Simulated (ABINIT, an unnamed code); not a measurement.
# A GW chain in ABINIT: CsSnBr3 (Pm-3m), part 2 of 3

How does a plane-wave GW calculation on CsSnBr3 (Pm-3m) run from the first input to the gap?

ABINIT 10.8.3; PBE and many-body steps on it, plane waves. Known limits of the many-body steps: not at the basis limit; exchange with frozen shells missing; screening runs away on this mesh; no spin-orbit coupling; coarse k mesh.

So far. Step 2 (Ground state): The gap is direct, at (0.500, 0.500, 0.500).

## Step 3: Bands along the symmetry lines

Level of this step: DFT, PBE, plane waves, norm-conserving pseudopotentials (ABINIT).

The cheap functional maps the bands first; the places of the edges decide which points the dearer methods must see.

The input, run.abi:

```
acell 3*1.0 Angstrom
rprim 
  5.784800000000 0.000000000000 0.000000000000
  0.000000000000 5.784800000000 0.000000000000
  0.000000000000 0.000000000000 5.784800000000
ntypat 3
znucl 55 50 35
natom 5
typat 1 2 3 3 3
xred 
  0.000000000000 0.000000000000 0.000000000000
  0.500000000000 0.500000000000 0.500000000000
  0.500000000000 0.000000000000 0.500000000000
  0.500000000000 0.500000000000 0.000000000000
  0.000000000000 0.500000000000 0.500000000000
pp_dirpath "pseudos"
pseudos "Cs.upf, Sn.upf, Br.upf"
ecut 32
iscf -2
irdden 1
kptopt 0
nkpt 50
kpt 
  0.00000000 0.00000000 0.00000000
  0.00000000 0.06250000 0.00000000
  0.00000000 0.12500000 0.00000000
  0.00000000 0.18750000 0.00000000
  0.00000000 0.25000000 0.00000000
  0.00000000 0.31250000 0.00000000
  0.00000000 0.37500000 0.00000000
  0.00000000 0.43750000 0.00000000
  0.00000000 0.50000000 0.00000000
  0.06250000 0.50000000 0.00000000
  0.12500000 0.50000000 0.00000000
  0.18750000 0.50000000 0.00000000
  0.25000000 0.50000000 0.00000000
  0.31250000 0.50000000 0.00000000
  0.37500000 0.50000000 0.00000000
  0.43750000 0.50000000 0.00000000
  0.50000000 0.50000000 0.00000000
  0.43750000 0.43750000 0.00000000
  0.37500000 0.37500000 0.00000000
  0.31250000 0.31250000 0.00000000
  0.25000000 0.25000000 0.00000000
  0.18750000 0.18750000 0.00000000
  0.12500000 0.12500000 0.00000000
  0.06250000 0.06250000 0.00000000
  0.00000000 0.00000000 0.00000000
  0.06250000 0.06250000 0.06250000
  0.12500000 0.12500000 0.12500000
  0.18750000 0.18750000 0.18750000
  0.25000000 0.25000000 0.25000000
  0.31250000 0.31250000 0.31250000
  0.37500000 0.37500000 0.37500000
  0.43750000 0.43750000 0.43750000
  0.50000000 0.50000000 0.50000000
  0.43750000 0.50000000 0.43750000
  0.37500000 0.50000000 0.37500000
  0.31250000 0.50000000 0.31250000
  0.25000000 0.50000000 0.25000000
  0.18750000 0.50000000 0.18750000
  0.12500000 0.50000000 0.12500000
  0.06250000 0.50000000 0.06250000
  0.00000000 0.50000000 0.00000000
  0.50000000 0.50000000 0.50000000
  0.50000000 0.50000000 0.43750000
  0.50000000 0.50000000 0.37500000
  0.50000000 0.50000000 0.31250000
  0.50000000 0.50000000 0.25000000
  0.50000000 0.50000000 0.18750000
  0.50000000 0.50000000 0.12500000
  0.50000000 0.50000000 0.06250000
  0.50000000 0.50000000 0.00000000
istwfk *1
nband 29
nbdbuf 2
tolwfr 1e-08
nstep 40
prtwf 0
prtvol 0
indata_prefix "in"
outdata_prefix "out"
tmpdata_prefix "tmp"
```

Started as:

```
$ OMP_NUM_THREADS=1 mpirun -n 4 abinit run.abi > log
```

Numbers of over 12 decimals in the logs are rounded to 6 here.

The program printed:

```text
.Version 10.8.3 of ABINIT. v10.8.2 released Aug 2026.

 Symmetries : space group Pm -3 m (#221); Bravais cP (primitive cubic)
[... echo of the input left out ...]
== DATASET  1 ==================================================================
-   mpi_nproc: 4, omp_nthreads: 1 (-1 if OMP is not activated)

--- !DatasetInfo
iteration_state: {dtset: 1, }
dimensions: {natom: 5, nkpt: 50, mband: 29, nsppol: 1, nspinor: 1, nspden: 1, mpw: 11360, }
cutoff_energies: {ecut:  32.0, pawecutdg:  -1.0, }
electrons: {nelect:   4.40000000E+01, charge:   0.00000000E+00, occopt:   1.00000000E+00, tsmear:   1.00000000E-02, }

 Real(R)+Recip(G) space primitive vectors, cartesian coordinates (Bohr,Bohr^-1):
 R(1)= 10.9316877  0.0000000  0.0000000  G(1)=  0.0914772  0.0000000  0.0000000
 R(2)=  0.0000000 10.9316877  0.0000000  G(2)=  0.0000000  0.0914772  0.0000000
 R(3)=  0.0000000  0.0000000 10.9316877  G(3)=  0.0000000  0.0000000  0.0914772
 Unit cell volume ucvol=  1.3063563E+03 bohr^3
 Angles (23,13,12)=  9.00000000E+01  9.00000000E+01  9.00000000E+01 degrees

 getcut: wavevector=  0.0000  0.0000  0.0000  ngfft=  60  60  60
         ecut(hartree)=     32.000   => boxcut(ratio)=   2.15538

--- Pseudopotential description ------------------------------------------------
- Cs Generated using ONCVPSP code by D. R. Hamann
- 55.00000   9.00000  171031                  znucl, zion, pspdat
12 -101130 3 -1 2414                          pspcod,pspxc,lmax,lloc,mmax
     nproj     2     2     2     2
  pspatm : epsatm=   22.81663564
         --- l  ekb(1:nproj) -->
             0    6.176104    0.756334
             1    6.263084    0.786397
             2    3.737592    0.906929
[...]
pspatm: atomic psp has been read  and splines computed

- Sn Generated using ONCVPSP code by D. R. Hamann
- 50.00000  14.00000  171031                  znucl, zion, pspdat
12 -101130 2 -1 1628                          pspcod,pspxc,lmax,lloc,mmax
     nproj     2     2     2     0
  pspatm : epsatm=   32.65096381
         --- l  ekb(1:nproj) -->
[...]
pspatm: atomic psp has been read  and splines computed

- Br Generated using ONCVPSP code by D. R. Hamann
- 35.00000   7.00000  171031                  znucl, zion, pspdat
12 -101130 2 -1 1098                          pspcod,pspxc,lmax,lloc,mmax
     nproj     2     2     2     0
  pspatm : epsatm=   11.64859065
         --- l  ekb(1:nproj) -->
[...]
pspatm: atomic psp has been read  and splines computed

--------------------------------------------------------------------------------

================================================================================
 prteigrs : about to open file out_EIG
 Non-SCF case, kpt    1 (  0.00000  0.00000  0.00000), residuals and eigenvalues=
  3.53E-09  5.87E-09  8.62E-09  4.88E-09  5.96E-09  7.45E-09  5.98E-09  5.45E-09
[...]
Non-SCF case, kpt   50 (  0.50000  0.50000  0.00000), residuals and eigenvalues=
[...]
-1.9276E-01 -7.8057E-02 -4.0106E-02 -1.4310E-02 -1.4310E-02 -1.3695E-02
 -1.2872E-02 -1.2872E-02  1.5854E-02  7.7633E-02  1.4886E-01  1.4886E-01
[...]
--- !ResultsGS
iteration_state: {dtset: 1, }
comment   : Summary of ground state results
lattice_vectors:
- [ 10.9316877,   0.0000000,   0.0000000, ]
- [  0.0000000,  10.9316877,   0.0000000, ]
- [  0.0000000,   0.0000000,  10.9316877, ]
lattice_lengths: [  10.93169,   10.93169,   10.93169, ]
lattice_angles: [ 90.000,  90.000,  90.000, ] # degrees, (23, 13, 12)
lattice_volume:   1.3063563E+03
convergence: {deltae:  0.000E+00, res2:  0.000E+00, residm:  9.996E-09, diffor:  0.000E+00, }
etotal    :  -1.49608232E+02
entropy   :   0.00000000E+00
fermie    :   1.15479410E-01
cartesian_stress_tensor: null
pressure_GPa: null
xred      :
- [  0.0000E+00,   0.0000E+00,   0.0000E+00, Cs]
- [  5.0000E-01,   5.0000E-01,   5.0000E-01, Sn]
- [  5.0000E-01,   0.0000E+00,   5.0000E-01, Br]
- [  5.0000E-01,   5.0000E-01,   0.0000E+00, Br]
- [  0.0000E+00,   5.0000E-01,   5.0000E-01, Br]
cartesian_forces: null
force_length_stats: {min: null, max: null, mean: null, }

 Integrated electronic density in atomic spheres:
 ------------------------------------------------
 Atom  Sphere_radius  Integrated_density
[...]
================================================================================

 ----iterations are completed or convergence reached----

 Mean square residual over all n,k,spin=   71.589E-10; max=  99.964E-10
 reduced coordinates (array xred) for    5 atoms
[...]
0.500000000000      0.500000000000      0.000000000000
       0.000000000000      0.500000000000      0.500000000000

 cartesian coordinates (angstrom) at end:
    1      0.000000     0.000000     0.000000
    2      2.892400     2.892400     2.892400
    3      2.892400     0.000000     2.892400
    4      2.892400     2.892400     0.000000
    5      0.000000     2.892400     2.892400
 length scales=  1.889726125908  1.889726125908  1.889726125908 bohr
              =  1.000000000000  1.000000000000  1.000000000000 angstroms
 prteigrs : about to open file out_EIG
 Eigenvalues (hartree) for nkpt=  50  k points:
 kpt#   1, nband= 29, wtk=  1.00000, kpt=  0.0000  0.0000  0.0000 (reduced coord)
[...]
kpt#   2, nband= 29, wtk=  1.00000, kpt=  0.0000  0.0625  0.0000 (reduced coord)
[...]
kpt#   3, nband= 29, wtk=  1.00000, kpt=  0.0000  0.1250  0.0000 (reduced coord)
[...]
kpt#  49, nband= 29, wtk=  1.00000, kpt=  0.5000  0.5000  0.0625 (reduced coord)
[...]
0.25107    0.27503    0.28646    0.29224    0.30066
 kpt#  50, nband= 29, wtk=  1.00000, kpt=  0.5000  0.5000  0.0000 (reduced coord)
[...]
-0.45514   -0.22383   -0.22383   -0.22241   -0.19276   -0.07806   -0.04011   -0.01431
  -0.01431   -0.01370   -0.01287   -0.01287    0.01585    0.07763    0.14886    0.14886
   0.25818    0.27140    0.28744    0.29373    0.30597

== END DATASET(S) ==============================================================
================================================================================

 -outvars: echo values of variables after computation  --------
            nband          29
             nkpt          50
          spgroup         221
 [... the other variables as echoed above ...]

 Calculation completed.
```

Numbers from this step:

* gap: 0.3543 eV
* k of the valence top: 0.5, 0.5, 0.5
* k of the conduction bottom: 0.5, 0.5, 0.5
* least direct gap: 0.3543 eV

The gap is 0.354 eV, as in the run before at this level.

Electronic bands along the path, in eV, zero at the top of the highest filled band:

| point | band 19 | band 20 | band 21 | band 22 | band 23 | band 24 | band 25 | band 26 |
| --- | --- | --- | --- | --- | --- | --- | --- | --- |
| Γ | -3.22 | -3.07 | -3.07 | -3.07 | 2.09 | 3.08 | 3.08 | 3.73 |
| halfway | -3.29 | -3.15 | -3.15 | -2.95 | 2.69 | 3.17 | 3.48 | 3.55 |
| X | -3.37 | -3.20 | -3.20 | -2.11 | 1.39 | 3.55 | 4.17 | 4.18 |
| halfway | -3.34 | -3.26 | -2.94 | -1.82 | 1.15 | 2.75 | 4.02 | 4.03 |
| M | -3.49 | -3.49 | -2.71 | -1.03 | 0.91 | 0.91 | 3.88 | 4.24 |
| halfway | -3.26 | -3.21 | -2.97 | -2.73 | 2.80 | 2.90 | 3.30 | 3.83 |
| Γ | -3.22 | -3.07 | -3.07 | -3.07 | 2.09 | 3.08 | 3.08 | 3.73 |
| halfway | -2.99 | -2.99 | -2.97 | -2.58 | 2.53 | 2.53 | 2.81 | 3.59 |
| R | -2.70 | -2.70 | -2.70 | 0.00 | 0.35 | 0.35 | 0.35 | 3.57 |
| halfway | -3.07 | -3.00 | -2.89 | -1.63 | 0.90 | 2.34 | 2.63 | 3.90 |
| X | -3.37 | -3.20 | -3.20 | -2.11 | 1.39 | 3.55 | 4.17 | 4.18 |
| jump to R | -2.70 | -2.70 | -2.70 | 0.00 | 0.35 | 0.35 | 0.35 | 3.57 |
| halfway | -2.99 | -2.99 | -2.70 | -0.85 | 0.64 | 0.64 | 2.32 | 4.04 |
| M | -3.49 | -3.49 | -2.71 | -1.03 | 0.91 | 0.91 | 3.88 | 4.24 |

## Step 4: Empty states on the mesh, 2×2×2 mesh, 318 bands

The sums over transitions need many empty states on a uniform mesh; this step solves for them.

The input, run.abi:

```
acell 3*1.0 Angstrom
rprim 
  5.784800000000 0.000000000000 0.000000000000
  0.000000000000 5.784800000000 0.000000000000
  0.000000000000 0.000000000000 5.784800000000
ntypat 3
znucl 55 50 35
natom 5
typat 1 2 3 3 3
xred 
  0.000000000000 0.000000000000 0.000000000000
  0.500000000000 0.500000000000 0.500000000000
  0.500000000000 0.000000000000 0.500000000000
  0.500000000000 0.500000000000 0.000000000000
  0.000000000000 0.500000000000 0.500000000000
pp_dirpath "pseudos"
pseudos "Cs.upf, Sn.upf, Br.upf"
ecut 32
ngkpt 2 2 2
nshiftk 1
shiftk 0 0 0
kptopt 1
chksymbreak 0
iscf -2
irdden 1
istwfk *1
nband 318
nbdbuf 28
tolwfr 1e-09
nstep 60
prtvol 0
indata_prefix "in"
outdata_prefix "out"
tmpdata_prefix "tmp"
```

The program printed:

```text
.Version 10.8.3 of ABINIT. v10.8.2 released Aug 2026.

 Symmetries : space group Pm -3 m (#221); Bravais cP (primitive cubic)
[... echo of the input left out ...]
== DATASET  1 ==================================================================
-   mpi_nproc: 4, omp_nthreads: 1 (-1 if OMP is not activated)

--- !DatasetInfo
iteration_state: {dtset: 1, }
dimensions: {natom: 5, nkpt: 4, mband: 318, nsppol: 1, nspinor: 1, nspden: 1, mpw: 11360, }
cutoff_energies: {ecut:  32.0, pawecutdg:  -1.0, }
electrons: {nelect:   4.40000000E+01, charge:   0.00000000E+00, occopt:   1.00000000E+00, tsmear:   1.00000000E-02, }

 Real(R)+Recip(G) space primitive vectors, cartesian coordinates (Bohr,Bohr^-1):
 R(1)= 10.9316877  0.0000000  0.0000000  G(1)=  0.0914772  0.0000000  0.0000000
 R(2)=  0.0000000 10.9316877  0.0000000  G(2)=  0.0000000  0.0914772  0.0000000
 R(3)=  0.0000000  0.0000000 10.9316877  G(3)=  0.0000000  0.0000000  0.0914772
 Unit cell volume ucvol=  1.3063563E+03 bohr^3
 Angles (23,13,12)=  9.00000000E+01  9.00000000E+01  9.00000000E+01 degrees

 getcut: wavevector=  0.0000  0.0000  0.0000  ngfft=  60  60  60
         ecut(hartree)=     32.000   => boxcut(ratio)=   2.15538

--- Pseudopotential description ------------------------------------------------
- Cs Generated using ONCVPSP code by D. R. Hamann
- 55.00000   9.00000  171031                  znucl, zion, pspdat
12 -101130 3 -1 2414                          pspcod,pspxc,lmax,lloc,mmax
     nproj     2     2     2     2
  pspatm : epsatm=   22.81663564
         --- l  ekb(1:nproj) -->
             0    6.176104    0.756334
             1    6.263084    0.786397
             2    3.737592    0.906929
[...]
pspatm: atomic psp has been read  and splines computed

- Sn Generated using ONCVPSP code by D. R. Hamann
- 50.00000  14.00000  171031                  znucl, zion, pspdat
12 -101130 2 -1 1628                          pspcod,pspxc,lmax,lloc,mmax
     nproj     2     2     2     0
  pspatm : epsatm=   32.65096381
         --- l  ekb(1:nproj) -->
[...]
pspatm: atomic psp has been read  and splines computed

- Br Generated using ONCVPSP code by D. R. Hamann
- 35.00000   7.00000  171031                  znucl, zion, pspdat
12 -101130 2 -1 1098                          pspcod,pspxc,lmax,lloc,mmax
     nproj     2     2     2     0
  pspatm : epsatm=   11.64859065
         --- l  ekb(1:nproj) -->
[...]
pspatm: atomic psp has been read  and splines computed

--------------------------------------------------------------------------------

================================================================================
 prteigrs : about to open file out_EIG
 Non-SCF case, kpt    1 (  0.00000  0.00000  0.00000), residuals and eigenvalues=
  4.87E-10  4.54E-10  6.06E-10  2.37E-10  3.16E-10  7.48E-10  3.05E-10  2.96E-10
  3.66E-10  5.37E-10  7.94E-10  9.63E-10  1.78E-10  2.05E-10  3.96E-10  6.34E-10
  3.29E-10  4.76E-10  6.71E-10  3.64E-10  6.51E-10  7.69E-10  4.45E-10  3.25E-10
[...]
2.45E-05  2.98E-05  3.74E-05  2.63E-04  3.68E-05  5.89E-05
 -7.0848E-01 -7.0550E-01 -7.0550E-01 -7.0441E-01 -7.0441E-01 -7.0441E-01
 -4.6856E-01 -4.4757E-01 -4.4757E-01 -2.2345E-01 -2.2345E-01 -2.2345E-01
[...]
2.6757E+00  2.6766E+00  2.6769E+00  2.6807E+00  2.6862E+00  2.6877E+00
 prteigrs : prtvol=0 or 1, do not print more k-points.

--- !ResultsGS
iteration_state: {dtset: 1, }
comment   : Summary of ground state results
lattice_vectors:
- [ 10.9316877,   0.0000000,   0.0000000, ]
- [  0.0000000,  10.9316877,   0.0000000, ]
- [  0.0000000,   0.0000000,  10.9316877, ]
lattice_lengths: [  10.93169,   10.93169,   10.93169, ]
lattice_angles: [ 90.000,  90.000,  90.000, ] # degrees, (23, 13, 12)
lattice_volume:   1.3063563E+03
convergence: {deltae:  0.000E+00, res2:  0.000E+00, residm:  9.977E-10, diffor:  0.000E+00, }
etotal    :  -1.49608232E+02
entropy   :   0.00000000E+00
fermie    :   1.15479410E-01
cartesian_stress_tensor: null
pressure_GPa: null
xred      :
- [  0.0000E+00,   0.0000E+00,   0.0000E+00, Cs]
- [  5.0000E-01,   5.0000E-01,   5.0000E-01, Sn]
- [  5.0000E-01,   0.0000E+00,   5.0000E-01, Br]
- [  5.0000E-01,   5.0000E-01,   0.0000E+00, Br]
- [  0.0000E+00,   5.0000E-01,   5.0000E-01, Br]
cartesian_forces: null
force_length_stats: {min: null, max: null, mean: null, }

 Integrated electronic density in atomic spheres:
 ------------------------------------------------
 Atom  Sphere_radius  Integrated_density
[...]
================================================================================

 ----iterations are completed or convergence reached----

 Mean square residual over all n,k,spin=   46.905E-11; max=  99.775E-11
 reduced coordinates (array xred) for    5 atoms
[...]
0.500000000000      0.500000000000      0.000000000000
       0.000000000000      0.500000000000      0.500000000000

 cartesian coordinates (angstrom) at end:
    1      0.000000     0.000000     0.000000
    2      2.892400     2.892400     2.892400
    3      2.892400     0.000000     2.892400
    4      2.892400     2.892400     0.000000
    5      0.000000     2.892400     2.892400
 length scales=  1.889726125908  1.889726125908  1.889726125908 bohr
              =  1.000000000000  1.000000000000  1.000000000000 angstroms
 prteigrs : about to open file out_EIG
 Eigenvalues (hartree) for nkpt=   4  k points:
 kpt#   1, nband=318, wtk=  0.12500, kpt=  0.0000  0.0000  0.0000 (reduced coord)
[...]
2.61106    2.61802    2.61802    2.61802    2.63200    2.63200    2.63200    2.64762
   2.66019    2.66021    2.66028    2.66254    2.66263    2.66277    2.67535    2.67557
   2.67573    2.67657    2.67685    2.68073    2.68622    2.68768
 prteigrs : prtvol=0 or 1, do not print more k-points.

== END DATASET(S) ==============================================================
================================================================================

 -outvars: echo values of variables after computation  --------
            nband         318
             nkpt           4
          spgroup         221
 [... the other variables as echoed above ...]

 Calculation completed.
```

This step gave:

```yaml
gap: 0.3543 eV
k_of_the_valence_top: 0.5, 0.5, 0.5
k_of_the_conduction_bottom: 0.5, 0.5, 0.5
least_direct_gap: 0.3543 eV
k_points_computed: 4
lowest_point_of_the_top_converged_band_above_the_valence_top: 62.8153 eV
```

On this mesh the gap is 0.354 eV.

## Step 5: Screening, 2×2×2 mesh, 290 bands, screening to 119.7 eV

The RPA dielectric matrix is built and inverted for each q.

This step: RPA screening on PBE, plane waves, norm-conserving pseudopotentials.

Edit run.abi of step 4 so:

```diff
@@ -23,10 +23,11 @@
 chksymbreak 0
-iscf -2
-irdden 1
 istwfk *1
-nband 318
-nbdbuf 28
-tolwfr 1e-09
-nstep 60
-prtvol 0
+occopt 1
+irdwfk 1
+optdriver 3
+nband 290
+ecuteps 4.4
+inclvkb 2
+awtr 1
+symchi 1
 indata_prefix "in"
```

The program printed:

```text
.Version 10.8.3 of ABINIT. v10.8.2 released Aug 2026.

 Symmetries : space group Pm -3 m (#221); Bravais cP (primitive cubic)
[... echo of the input left out ...]
== DATASET  1 ==================================================================
-   mpi_nproc: 4, omp_nthreads: 1 (-1 if OMP is not activated)

--- !DatasetInfo
iteration_state: {dtset: 1, }
dimensions: {natom: 5, nkpt: 4, mband: 290, nsppol: 1, nspinor: 1, nspden: 1, mpw: 11360, }
cutoff_energies: {ecut:  32.0, pawecutdg:  -1.0, }
electrons: {nelect:   4.40000000E+01, charge:   0.00000000E+00, occopt:   1.00000000E+00, tsmear:   1.00000000E-02, }

 SCREENING: Calculation of the susceptibility and dielectric matrices

 Based on a program developped by R.W. Godby, V. Olevano, G. Onida, and L. Reining.
 Incorporated in ABINIT by V. Olevano, G.-M. Rignanese, and M. Torrent.
.Using double precision arithmetic ; gwpc =  8

[... cell and pseudopotentials left out ...]
--------------------------------------------------------------------------------

 ==== K-mesh for the wavefunctions ====
 Number of points in the irreducible wedge :     4
[... list of points left out ...]
 Together with 48 symmetry operations and time-reversal symmetry
 yields     8 points in the full Brillouin Zone.

 ==== Q-mesh for the screening function ====
 Number of points in the irreducible wedge :     4
[... list of points left out ...]
 Together with 48 symmetry operations and time-reversal symmetry
 yields     8 points in the full Brillouin Zone.

 setmesh: FFT mesh size selected  =    40x   40x   40
          total number of points  =        64000

 vcoul_init : cutoff-mode = AUXILIARY_FUNCTION
 q-points for optical limit:   1
     1)      0.000010    0.000020    0.000030

- screening: taking advantage of time-reversal symmetry
- Maximum band index for partially occupied states nbvw = 22
- Remaining bands to be divided among processors   nbcw = 268
- Number of bands treated by each node ~67

 Number of electrons calculated from density =   44.0000; Expected =   44.0000
 average of density, n =  0.033681
 r_s =    1.9209
 omega_plasma =   17.7032 [eV]

 calculating chi0 at frequencies [eV] :
  1    0.000000E+00    0.000000E+00
  2    0.000000E+00    1.770317E+01

--------------------------------------------------------------------------------
  q-point number  1        q = ( 0.000000, 0.000000, 0.000000) [r.l.u.]
--------------------------------------------------------------------------------
[... chi0 elements left out ...]
 For q-point:  0.000010 0.000020 0.000030
  dielectric constant = 294.2744
  dielectric constant without local fields = 391.3891

  Average fulfillment of the sum rule on Im[epsilon] for q-point    1 :     88.52  [%]
[... wings left out ...]
  q-point number  2        q = ( 0.500000, 0.000000, 0.000000) [r.l.u.]
--------------------------------------------------------------------------------
[... chi0 elements left out ...]
  Average fulfillment of the sum rule on Im[epsilon] for q-point    2 :     94.44  [%]

 [... 2 further q-points ...]
```

This step gave:

* ε∞ with local fields, on this mesh, along the program's q direction: 294.3
* the same without local fields: 391.4
* plasma frequency: 17.70 eV
* plane waves in the screening matrix: 587

Local fields lower ε∞ by 25 %. The value itself is an artefact of the mesh, where one narrow direct gap carries too much weight.

(Part 2 of 3 ends here.)

[Paths, hosts, dates, memory and timing lines, banners, echoed tables and standing remarks are left out of the program output.]

[Logs are printed without paths, hosts, clocks, repeated set-up lines and the standing remarks that a program may print on its own settings, such as how far it seeks lower states.]

[Runs of the session that timed out or met a known fault of the program may be left out.]

[Hosts, paths, dates, database ids (printed as entryN), source tags and the programs' standing remarks are cut or masked in the printed files.]

[G0W0 gaps are taken among the corrected bands and points alone; a level outside them can change the order at an edge.]

[Where the unnamed code stands beside ABINIT at settings called matched, ABINIT's density can come from a denser mesh and the files from another edition; pairs whose starting gaps differed by over 0.03 eV were left out, so agreement reads better than it is.]
